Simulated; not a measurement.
## N_i (6-fold void) (0) in a 96-atom cell of Al3GaN4 (Pm)

How does the lattice of Al3GaN4 (Pm) respond to N_i (6-fold void) at charge 0, and which states lie at the filling edge? The model is a cell of 96 host atoms with 1 N put in.

Main program and level: unnamed code; plane-wave PAW DFT, PBEsol and r2SCAN; relaxation and single points of a defect supercell.

## (1) The starting structure

The cell holds 97 atoms: 36 Al, 12 Ga and 49 N. Its edges and angles: a = 10.087 Å, b = 9.390 Å, c = 10.836 Å, α = 90.0°, β = 90.0°, γ = 90.0°. It derives from Al3GaN4 (space group Pm). Nearest the centre at fractional (0.409, 0.288, 0.022): N97 at 0.00 Å, Al58 at 1.86 Å, Al67 at 1.86 Å, N24 at 1.86 Å, N15 at 1.86 Å, N54 at 2.03 Å, Al1 at 2.07 Å, Al74 at 2.47 Å.

Screening for the image-charge correction: ε∞ = (4.99, 4.79, 4.80), ε0 = (9.98, 8.63, 8.67), from a response run on this crystal (DFPT, PBEsol) at that run's own cell.

The cell's shortest repeat is 9.4 Å.

Spin is on, and the cell's moment is fixed at 1 μB.

## (2) Geometry, PBEsol

Each atom starts 0.05 Å or so off its site in a random direction. Forces are taken at one point at (¼, ¼, ¼). The electron count is odd, so at least one spin is unpaired; this run locks the moment at 1 μB.

File q0_M1.relax/input.yaml:

```yaml
crystal:
  lattice:
    - [5.04346018, 0.0, 0.00012639]
    - [0.0, 3.13005226, 0.0]
    - [-0.00322408, 0.0, 5.41800952]
  atoms:
    - { symbol: Al, position: [0.50022857, 0.5, 0.16733093] }
    - { symbol: Al, position: [0.00091951, 0.5, 0.83480524] }
    - { symbol: Al, position: [0.00108727, 0.0, 0.33169215] }
    - { symbol: Ga, position: [0.49941951, 0.0, 0.66620202] }
    - { symbol: "N", position: [0.11117457, 0.0, 0.66632662] }
    - { symbol: "N", position: [0.12245535, 0.5, 0.16715505] }
    - { symbol: "N", position: [0.6251239, 0.5, 0.84019356] }
    - { symbol: "N", position: [0.62319033, 0.0, 0.32629544] }
  supercell: [2, 3, 2]
  defects:
    - { interstitial: { symbol: "N", position: [0.408744, 0.288057, 0.022429] } }
basis:
  ecutwfc: 420
  xc_grid: 2
hamiltonian:
  xc: pbesol
kpoints:
  mp_grid: { grid: [1, 1, 1], shift: [0.25, 0.25, 0.25] }
magnetization:
  spin_polarized: true
  initial_magnetization: 1
  spin_locking: { lock_magnetization: hard }
scf:
  occupations: { method: fixed }
  max_iter: 100
output:
  forces: true
  charged_corrections: { epsilon: [4.99, 4.79, 4.8], static_epsilon: [9.98, 8.63, 8.67] }
relax:
  f_tol: 0.02
  max_steps: 80
  random_displacement: { amplitude: 0.05, seed: 6011 }
checkpoint:
  write: "../q0_M1.relax.run"
  compress: false
  write_wavefunctions: true
  write_every: 100000
```

The run is started by

```
> dft run input.yaml --threads 4 --pin off --max-ram 14131MiB --backend cpu --events-out ev --progress --plain --runs-dir out
```

Numbers of over 12 decimals in the logs are rounded to 6 here.

Log:

```text
[... repeated set-up lines and file paths are left out, and long positions are rounded to six places ...]
Engine: dft, x86_64-unknown-linux-gnu
Pseudopotentials: kind: paw
Pseudopotential: Al, paw, valence charge 3, recommended cutoff 420 eV (normal), Al.paw
Pseudopotential: Ga, paw, valence charge 13, recommended cutoff 420 eV (normal), Ga.paw
Pseudopotential: N, paw, valence charge 5, recommended cutoff 420 eV (normal), N.paw
Functional definition: PBEsol
  exchange = pbesol_x
  correlation = pbesol_c
Crystal: 97 atoms, lattice volume = 1026.364 Å³
Basis set: ecut = 420 eV, 20007 PW (Γ), exchange–correlation on 144×128×150 points (8 copies of the dense FFT grid, shifted against one another)
Bands: 352, of which v1, the nominal top of the filled ones, is band 255 counted from 1 (254 counted from 0)
Symmetry: 1 space group operations
k-points: 1
Non-local potential: Al, projectors of the file, l = 0: 2, l = 1: 2, l = 2: 1
Non-local potential: Ga, projectors of the file, l = 0: 2, l = 1: 2, l = 2: 3, l = 3: 1
Non-local potential: N, projectors of the file, l = 0: 2, l = 1: 2, l = 2: 1
PAW form: soft (Blöchl's): semilocal exchange-correlation on the pseudo side does not see the compensation charge
PAW frozen core: Al, regenerated for the run's functional, and the local potential with it (the file was generated under x = pbe(κ = 0.804, μ = 0.219515), c = pbe(β = 0.066725))
PAW frozen core: Ga, regenerated for the run's functional, and the local potential with it (the file was generated under x = pbe(κ = 0.804, μ = 0.219515), c = pbe(β = 0.066725))
PAW frozen core: N, regenerated for the run's functional, and the local potential with it (the file was generated under x = pbe(κ = 0.804, μ = 0.219515), c = pbe(β = 0.066725))
PAW one-centre angular grid: Al, 110 points (default); XC on 64 Gauss nodes
PAW one-centre angular grid: Ga, 590 points (default); XC on 64 Gauss nodes
PAW one-centre angular grid: N, 110 points (default); XC on 64 Gauss nodes
Initial density: superposition of atomic densities (chi_scale 0.1, normalization cell, long waves kept (reshape's long-wave potential 0.28 eV rms))
Starting moments: Σ|m| = 1 μB on 97 of 97 sites
Initial wavefunctions: pseudopotential atomic-orbital guess
Functional: x = pbesol(κ = 0.804, μ = 0.123457), c = pbesol(β = 0.046)
SCF iter   1: F=—  HF=-82509.342802 eV  |F-HF|=—  |Δ(HF+E_count)|=         —  Δρ=6.27e-2 (↑6.19e-2 ↓6.27e-2)  dr2=1.75e2  dr2_m=3.47e-1  M=1.000 μB ∫|m|=1.030 μB  β_m=0.30  ethr=3.10e-3  ⟨swp⟩=5.0  Hψ=2120  notcnv=0  defer=190
preconditioner: auto → Resta (q_TF=auto, 2.427 Å⁻¹)  ε∞=3.8  [insulator: Δε(μ)=0.413 eV  Ē_g=15.760 eV  n_scr=252 (ndim 8)  ℏωp=26.1 eV  f_vac=0.000  ε∞_Penn≈3.8]
spin=Collinear: Resta preconditioning applied to the charge; magnetization (m = ρ↑ − ρ↓) channel mixes plain (no charge-response kernel on spin).
SCF iter   2: F=—  HF=-82469.851307 eV  |F-HF|=—  |Δ(HF+E_count)|=    3.95e1  Δρ=3.30e-2 (↑3.29e-2 ↓3.30e-2)  dr2=4.61e1  dr2_m=1.77e-1  M=1.000 μB ∫|m|=1.029 μB  β_m=0.44  ethr=3.10e-3  ⟨swp⟩=2.0  Hψ=1232  notcnv=0  defer=191
SCF iter   3: F=—  HF=-82456.328548 eV  |F-HF|=—  |Δ(HF+E_count)|=    1.35e1  Δρ=1.28e-2 (↑1.28e-2 ↓1.28e-2)  dr2=4.02e0  dr2_m=3.28e-2  M=1.000 μB ∫|m|=1.048 μB  β_m=0.67  ethr=3.10e-3  ⟨swp⟩=3.0  Hψ=1235  notcnv=0  defer=190
SCF iter   4: F=—  HF=-82455.462655 eV  |F-HF|=—  |Δ(HF+E_count)|=   8.66e-1  Δρ=5.65e-3 (↑5.65e-3 ↓5.19e-3)  dr2=1.27e0  dr2_m=6.03e-3  M=1.000 μB ∫|m|=1.075 μB  β_m=0.55  ethr=7.89e-4  ⟨swp⟩=3.0  Hψ=924  notcnv=0  defer=191
SCF iter   5: F=—  HF=-82455.360373 eV  |F-HF|=—  |Δ(HF+E_count)|=   1.02e-1  Δρ=3.93e-3 (↑3.93e-3 ↓2.98e-3)  dr2=4.09e-1  dr2_m=8.16e-3  M=1.000 μB ∫|m|=1.092 μB  β_m=0.50  ethr=2.50e-4  ⟨swp⟩=3.0  Hψ=1236  notcnv=0  defer=191
SCF iter   6: F=—  HF=-82455.334920 eV  |F-HF|=—  |Δ(HF+E_count)|=   2.55e-2  Δρ=1.05e-3 (↑1.03e-3 ↓1.05e-3)  dr2=2.65e-2  dr2_m=1.69e-3  M=1.000 μB ∫|m|=1.093 μB  β_m=0.60  ethr=8.03e-5  ⟨swp⟩=2.0  Hψ=814  notcnv=0  defer=191
SCF iter   7: F=—  HF=-82455.342334 eV  |F-HF|=—  |Δ(HF+E_count)|=   7.41e-3  Δρ=7.23e-4 (↑7.23e-4 ↓6.96e-4)  dr2=2.40e-3  dr2_m=3.83e-3  M=1.000 μB ∫|m|=1.136 μB  β_m=0.78  ethr=5.20e-6  ⟨swp⟩=3.0  Hψ=1033  notcnv=0  defer=191
SCF iter   8: F=—  HF=-82455.350099 eV  |F-HF|=—  |Δ(HF+E_count)|=   7.77e-3  Δρ=1.23e-3 (↑1.23e-3 ↓1.18e-3)  dr2=1.87e-3  dr2_m=1.29e-2  M=1.000 μB ∫|m|=1.266 μB  β_m=0.78  ethr=4.71e-7  ⟨swp⟩=2.0  Hψ=1216  notcnv=0  defer=191
SCF iter   9: F=-82455.399196 eV  HF=-82455.398671 eV  |F-HF|=5.25e-4  |Δ(HF+E_count)|=   4.86e-2  Δρ=1.96e-3 (↑1.96e-3 ↓1.89e-3)  dr2=2.33e-2  dr2_m=2.15e-2  M=1.000 μB ∫|m|=1.707 μB  β_m=0.88  ethr=3.67e-7  ⟨swp⟩=4.0  Hψ=1545  notcnv=0  defer=191  recentre
SCF iter  10: F=-82455.407532 eV  HF=-82455.409581 eV  |F-HF|=2.05e-3  |Δ(HF+E_count)|=   1.09e-2  Δρ=1.12e-3 (↑8.89e-4 ↓1.12e-3)  dr2=8.80e-3  dr2_m=5.46e-3  M=1.000 μB ∫|m|=1.811 μB  β_m=0.94  ethr=3.67e-7  ⟨swp⟩=3.0  Hψ=1529  notcnv=0  defer=191
SCF iter  11: F=-82455.404723 eV  HF=-82455.411280 eV  |F-HF|=6.56e-3  |Δ(HF+E_count)|=   1.70e-3  Δρ=5.97e-4 (↑5.97e-4 ↓5.25e-4)  dr2=8.48e-3  dr2_m=8.93e-4  M=1.000 μB ∫|m|=1.796 μB  β_m=0.78  ethr=3.67e-7  ⟨swp⟩=3.0  Hψ=1326  notcnv=0  defer=191
SCF iter  12: F=-82455.410500 eV  HF=-82455.409168 eV  |F-HF|=1.33e-3  |Δ(HF+E_count)|=   2.11e-3  Δρ=5.65e-4 (↑5.65e-4 ↓5.59e-4)  dr2=6.83e-4  dr2_m=2.53e-3  M=1.000 μB ∫|m|=1.902 μB  β_m=0.85  ethr=3.67e-7  ⟨swp⟩=3.0  Hψ=1326  notcnv=0  defer=191
SCF iter  13: F=-82455.410534 eV  HF=-82455.409620 eV  |F-HF|=9.15e-4  |Δ(HF+E_count)|=   4.52e-4  Δρ=4.99e-4 (↑4.99e-4 ↓4.43e-4)  dr2=4.71e-4  dr2_m=1.83e-3  M=1.000 μB ∫|m|=1.818 μB  β_m=0.92  ethr=1.34e-7  ⟨swp⟩=3.5  Hψ=1543  notcnv=0  defer=191
SCF iter  14: F=-82455.411373 eV  HF=-82455.411394 eV  |F-HF|=2.13e-5  |Δ(HF+E_count)|=   1.77e-3  Δρ=9.11e-5 (↑7.63e-5 ↓9.11e-5)  dr2=6.38e-5  dr2_m=3.89e-5  M=1.000 μB ∫|m|=1.868 μB  β_m=0.96  ethr=9.26e-8  ⟨swp⟩=3.0  Hψ=1425  notcnv=0  defer=191
SCF iter  15: F=-82455.411348 eV  HF=-82455.411317 eV  |F-HF|=3.08e-5  |Δ(HF+E_count)|=   7.70e-5  Δρ=1.58e-4 (↑1.48e-4 ↓1.58e-4)  dr2=1.15e-4  dr2_m=1.74e-4  M=1.000 μB ∫|m|=1.861 μB  β_m=0.88  ethr=1.25e-8  ⟨swp⟩=3.0  Hψ=1278  notcnv=0  defer=191  recentre
SCF iter  16: F=-82455.411444 eV  HF=-82455.411447 eV  |F-HF|=3.48e-6  |Δ(HF+E_count)|=   1.30e-4  Δρ=4.74e-5 (↑4.74e-5 ↓4.69e-5)  dr2=1.63e-5  dr2_m=1.50e-5  M=1.000 μB ∫|m|=1.872 μB  β_m=0.80  ethr=1.25e-8  ⟨swp⟩=3.0  Hψ=1176  notcnv=0  defer=191
[...]
relax step   8: F+E_penalty+E_count = -82461.98823504 eV  Δ(F+E_penalty+E_count) = -2.766e-1 eV  max|allowed force component| = 4.577e-1 eV/Å  Δτ_max = 0.2000 Å  (8 SCF iters, dr2 threshold 1.00e-4 eV, accepted)
relax step   9: F+E_penalty+E_count = -82462.08704064 eV  Δ(F+E_penalty+E_count) = -9.881e-2 eV  max|allowed force component| = 2.969e-1 eV/Å  Δτ_max = 0.1923 Å  (7 SCF iters, dr2 threshold 4.37e-5 eV, accepted)
relax step  10: F+E_penalty+E_count = -82462.14541019 eV  Δ(F+E_penalty+E_count) = -5.837e-2 eV  max|allowed force component| = 5.344e-1 eV/Å  Δτ_max = 0.1200 Å  (9 SCF iters, dr2 threshold 1.84e-5 eV, accepted)
relax step  11: F+E_penalty+E_count = -82462.21088632 eV  Δ(F+E_penalty+E_count) = -6.548e-2 eV  max|allowed force component| = 7.616e-1 eV/Å  Δτ_max = 0.1980 Å  (6 SCF iters, dr2 threshold 1.00e-4 eV, accepted)
relax step  12: F+E_penalty+E_count = -82462.23604402 eV  Δ(F+E_penalty+E_count) = -2.516e-2 eV  max|allowed force component| = 5.565e-1 eV/Å  Δτ_max = 0.0541 Å  (5 SCF iters, dr2 threshold 1.00e-4 eV, accepted)
relax step  13: F+E_penalty+E_count = -82462.26311732 eV  Δ(F+E_penalty+E_count) = -2.707e-2 eV  max|allowed force component| = 2.330e-1 eV/Å  Δτ_max = 0.0495 Å  (5 SCF iters, dr2 threshold 1.00e-4 eV, accepted)
relax step  14: F+E_penalty+E_count = -82462.26845605 eV  Δ(F+E_penalty+E_count) = -5.339e-3 eV  max|allowed force component| = 5.493e-2 eV/Å  Δτ_max = 0.0310 Å  (5 SCF iters, dr2 threshold 9.52e-6 eV, accepted)
relax step  15: F+E_penalty+E_count = -82462.26959619 eV  Δ(F+E_penalty+E_count) = -1.140e-3 eV  max|allowed force component| = 2.569e-2 eV/Å  Δτ_max = 0.0123 Å  (7 SCF iters, accepted)
SCF iter   1: F=—  HF=-82462.269608 eV  |F-HF|=—  |Δ(HF+E_count)|=         —  Δρ=2.77e-4 (↑2.17e-4 ↓2.77e-4)  dr2=6.92e-4  dr2_m=2.24e-4  M=1.000 μB ∫|m|=1.081 μB  β_m=0.30  ethr=1.13e-6  ⟨swp⟩=5.0  Hψ=1664  notcnv=0  defer=191
SCF iter   2: F=—  HF=-82462.269601 eV  |F-HF|=—  |Δ(HF+E_count)|=   7.55e-6  Δρ=1.92e-4 (↑1.53e-4 ↓1.92e-4)  dr2=3.18e-4  dr2_m=1.17e-4  M=1.000 μB ∫|m|=1.081 μB  β_m=0.62  ethr=1.36e-7  ⟨swp⟩=2.0  Hψ=1229  notcnv=0  defer=186
SCF iter   3: F=—  HF=-82462.269622 eV  |F-HF|=—  |Δ(HF+E_count)|=   2.17e-5  Δρ=2.91e-5 (↑2.43e-5 ↓2.91e-5)  dr2=1.71e-5  dr2_m=2.02e-6  M=1.000 μB ∫|m|=1.081 μB  β_m=0.59  ethr=6.24e-8  ⟨swp⟩=2.5  Hψ=1029  notcnv=0  defer=186
SCF iter   4: F=—  HF=-82462.269777 eV  |F-HF|=—  |Δ(HF+E_count)|=   1.54e-4  Δρ=1.01e-5 (↑7.80e-6 ↓1.01e-5)  dr2=1.40e-6  dr2_m=2.38e-7  M=1.000 μB ∫|m|=1.081 μB  β_m=0.77  ethr=3.37e-9  ⟨swp⟩=2.0  Hψ=1027  notcnv=0  defer=186
SCF iter   5: F=—  HF=-82462.269777 eV  |F-HF|=—  |Δ(HF+E_count)|=   1.31e-7  Δρ=2.11e-6 (↑1.90e-6 ↓2.11e-6)  dr2=1.29e-7  dr2_m=6.51e-9  M=1.000 μB ∫|m|=1.081 μB  β_m=0.73  ethr=2.75e-10  ⟨swp⟩=2.5  Hψ=1028  notcnv=0  defer=186
iter 6 did not close the SCF: its close was put off for a magnetic moment that had not settled (scf_convergence_deferred on its scf_iter line)
SCF iter   6: F=-82462.269777 eV  HF=-82462.269777 eV  |F-HF|=9.08e-9  |Δ(HF+E_count)|=   1.67e-8  Δρ=7.58e-7 (↑7.17e-7 ↓7.58e-7)  dr2=1.78e-8  dr2_m=1.09e-9  M=1.000 μB ∫|m|=1.081 μB  β_m=0.74  ethr=1.96e-11  ⟨swp⟩=3.5  Hψ=1875  notcnv=0
SCF iter   7: F=-82462.269777 eV  HF=-82462.269777 eV  |F-HF|=1.75e-10  |Δ(HF+E_count)|=  3.49e-10  Δρ=2.32e-7 (↑2.15e-7 ↓2.32e-7)  dr2=1.65e-9  dr2_m=1.30e-10  M=1.000 μB ∫|m|=1.081 μB  ethr=3.50e-12  ⟨swp⟩=1.0  Hψ=1739  notcnv=0
SCF 16 converged in 7 iterations: F = -82462.269777 eV  dr2 = 1.65e-9
relax step  16: F+E_penalty+E_count = -82462.26977669 eV  Δ(F+E_penalty+E_count) = -1.805e-4 eV  max|allowed force component| = 1.296e-2 eV/Å  Δτ_max = 0.0072 Å  (7 SCF iters, accepted)
NSCF: frozen V_eff on 1 k-points
the band table was solved once a step of the walk had ended and its energy, with any forces and stress, was formed, with the checks that follow a solve (3312 applications of the Hamiltonian). They found nothing against the state; [...]
SCF converged after 7 iterations
Stability checked in part: among states of this total moment the steps that led to this state did not find it unstable. No probe was made; neither looks for a lower state of another moment (fixed_total_moment; see scf.lower_state_search)
Magnetization: 1.0000 μB (255.0000 up, 254.0000 down)
Absolute magnetization: 1.0838 μB (∫|ρ↑−ρ↓|, with the PAW one-centre terms)
Spin contamination: 0.0023 ħ² per cell (⟨S²⟩ above its minimum at these occupations)
Per-site moments (μB) at R_I (Å): [(-0.00111841, 0.754558), (2.3138739267766528e-5, 0.780731), (-9.612339530196485e-6, 0.778777), [... 94 left out ...]
Free energy (F): -82462.269777 eV
Harris-Foulkes:  -82462.269777 eV  (|F-HF|=1.75e-10)
Internal energy: -82462.269777 eV  (E = F + TS)
E sigma→0 (E₀):  -82462.269777 eV
Fermi energy:    9.009390 (↑ 8.832882, ↓ 9.009390) eV
--- Per-component energies (eV) ---
  E_band       = 299.519479
  E_kinetic    = 8823.555407
  E_local      = -38304.338343  (includes V_loc(G=0)·N_el)
  E_nonlocal   = 7759.978666
  E_hartree    = 16840.820663
  E_xc         = -5221.311988
  E_vxc        = -5557.117118  (∫ρ·V_xc dr)
  E_paw        = -45834.234178  (= ΣΔE_a)
  E_vpaw       = -6104.203853  (= ΣTr[D̂ρ^β])
  E_aug_tail   = 0.003700  (compensation charges beyond the density's cutoff)
  E_ewald      = -26539.165285
  E_core_change = 12.421581  (= ΣΔE_core)
  E_smearing   = -0.000000  (= −TS)
  E_closure    = 0.000000  (closes the sum)
  Σ components = -82462.269777   (vs F -82462.269777, Δ=0.00e0)
--- Forces (eV/Å), atoms counted from 1 ---
  atom   1  Al     0.00769414     0.00582765    -0.00486589
  atom   2  Al     0.00007795     0.00021775    -0.00048874
  [... 12 atoms left out ...]
  atom  15  N      0.00214646     0.00770021    -0.00314204
  [... 8 atoms left out ...]
  atom  24  N     -0.00309194     0.00031521     0.00121649
  [... 6 atoms left out ...]
  atom  31  N     -0.00108682    -0.00291524    -0.00410624
  [... 22 atoms left out ...]
  atom  54  N      0.00392169     0.00185900     0.00387933
  [... 3 atoms left out ...]
  atom  58  Al    -0.00835937    -0.00926618     0.00584902
  [... 8 atoms left out ...]
  atom  67  Al    -0.00508955    -0.00260284    -0.00550325
  [... 6 atoms left out ...]
  atom  74  Al    -0.00101994    -0.00250678     0.00064579
  [... 2 atoms left out ...]
  atom  77  N     -0.00325804     0.00021953    -0.00044087
  [... 19 atoms left out ...]
  atom  97  N      0.00701185    -0.00127900     0.00703042
  max |Σ_I F_I| component: 1.06e-4 eV/Å
--- Band table (eV) ---
  k-point 0 ↑: bands = ["-10.7003", "-7.4433", "-7.1270", "-7.0795", [... 344 left out ...] "17.5878", "17.6230", "17.7181", "17.7613"]
  k-point 0 ↓: bands = ["-10.3089", "-7.4388", "-7.1235", "-7.0757", [... 344 left out ...] "17.5974", "17.6305", "17.7259", "17.7710"]
--- Relaxed structure (16 steps of the walk, 16 accepted, 0 SCFs on fresh bases) ---
  F+E_penalty+E_count = -82462.26977669 eV   max|allowed force component| = 1.296e-2 eV/Å
  atoms:
    - { symbol: Al, position: [0.249431, 0.168048, 0.106502] }
    - { symbol: Al, position: [0.001215, 0.167777, 0.418243] }
    [... 12 atoms left out ...]
    - { symbol: N, position: [0.239438, 0.167278, 0.889152] }
    [... 8 atoms left out ...]
    - { symbol: N, position: [0.313193, 0.339132, 0.171741] }
    [... 6 atoms left out ...]
    - { symbol: N, position: [0.312820, 0.497780, 0.919256] }
    [... 22 atoms left out ...]
    - { symbol: N, position: [0.573281, 0.167822, 0.090536] }
    [... 3 atoms left out ...]
    - { symbol: Al, position: [0.524527, 0.167837, 0.922304] }
    [... 8 atoms left out ...]
    - { symbol: Al, position: [0.503001, 0.333759, 0.167841] }
    [... 6 atoms left out ...]
    - { symbol: Al, position: [0.501724, 0.498725, 0.917557] }
    [... 2 atoms left out ...]
    - { symbol: N, position: [0.561296, 0.334460, 0.832682] }
    [... 19 atoms left out ...]
    - { symbol: N, position: [0.347981, 0.168396, -0.035154] }
```

Elapsed: 5.7 min, on 4 threads of Intel Xeon Platinum 8488C (Sapphire Rapids), shared host; peak memory 3.9 GiB; 22 min of CPU time.

The steps of the relaxation:

| step | energy less that of the first step (eV) | largest force component (eV/Å) |
| --- | --- | --- |
| 1 | 0.0000 | 3.6248 |
| 2 | -2.5170 | 2.5091 |
| 3 | -4.3202 | 1.7805 |
| 4 | -4.9767 | 1.5134 |
| 5 | -5.4848 | 1.2853 |
| 6 | -5.8741 | 1.3342 |
| 7 | -6.3002 | 1.0018 |
| 8 | -6.5768 | 0.4577 |
| 9 | -6.6756 | 0.2969 |
| 10 | -6.7339 | 0.5344 |
| 11 | -6.7994 | 0.7616 |
| 12 | -6.8246 | 0.5565 |
| 13 | -6.8517 | 0.2330 |
| 14 | -6.8570 | 0.0549 |
| 15 | -6.8581 | 0.0257 |
| 16 | -6.8583 | 0.0130 |

The atoms that moved most (Å, from the sites as typed, ahead of the random displacement, the mean shift of all atoms taken out):

| atom | dx | dy | dz | length |
| --- | --- | --- | --- | --- |
| N97 | -0.609 | -1.122 | -0.620 | 1.419 |
| N15 | -0.734 | 0.007 | -0.331 | 0.805 |
| Ga28 | -0.117 | 0.178 | -0.175 | 0.275 |
| Ga12 | -0.117 | -0.158 | -0.178 | 0.265 |
| Al58 | 0.247 | 0.012 | 0.057 | 0.254 |
| Al1 | -0.003 | 0.014 | 0.252 | 0.252 |
| Al10 | 0.242 | 0.011 | 0.012 | 0.242 |
| N54 | 0.125 | 0.012 | 0.080 | 0.149 |

The largest force component ends at 0.0130 eV/Å, within the tolerance of 0.02 eV/Å. The energy fell by 6.86 eV, counted from the randomly displaced start.

Neighbours of N97 at the end:

| atom | distance (Å) |
| --- | --- |
| N15 | 1.368 |
| Al1 | 1.829 |
| Al58 | 1.840 |
| Ga28 | 2.606 |
| Ga12 | 2.618 |
| N54 | 2.649 |
| N24 | 2.779 |
| N8 | 2.781 |

Among the atoms that came to bonding distance: N15–N97 1.37 Å (from 1.86).

(Part 1 of 2 ends here.)

[Logs are printed without paths, hosts, clocks, repeated set-up lines and the standing remarks that a program may print on its own settings, such as how far it seeks lower states.]

[Hosts, paths, dates, database ids (printed as entryN), source tags and the programs' standing remarks are cut or masked in the printed files.]

[A defect's name tells the site on which it was built; relaxed atoms can leave that site.]

[For some hosts the program warned that the k-mesh of the response run may be too coarse for force constants and the static dielectric constant; such warnings are not shown here.]
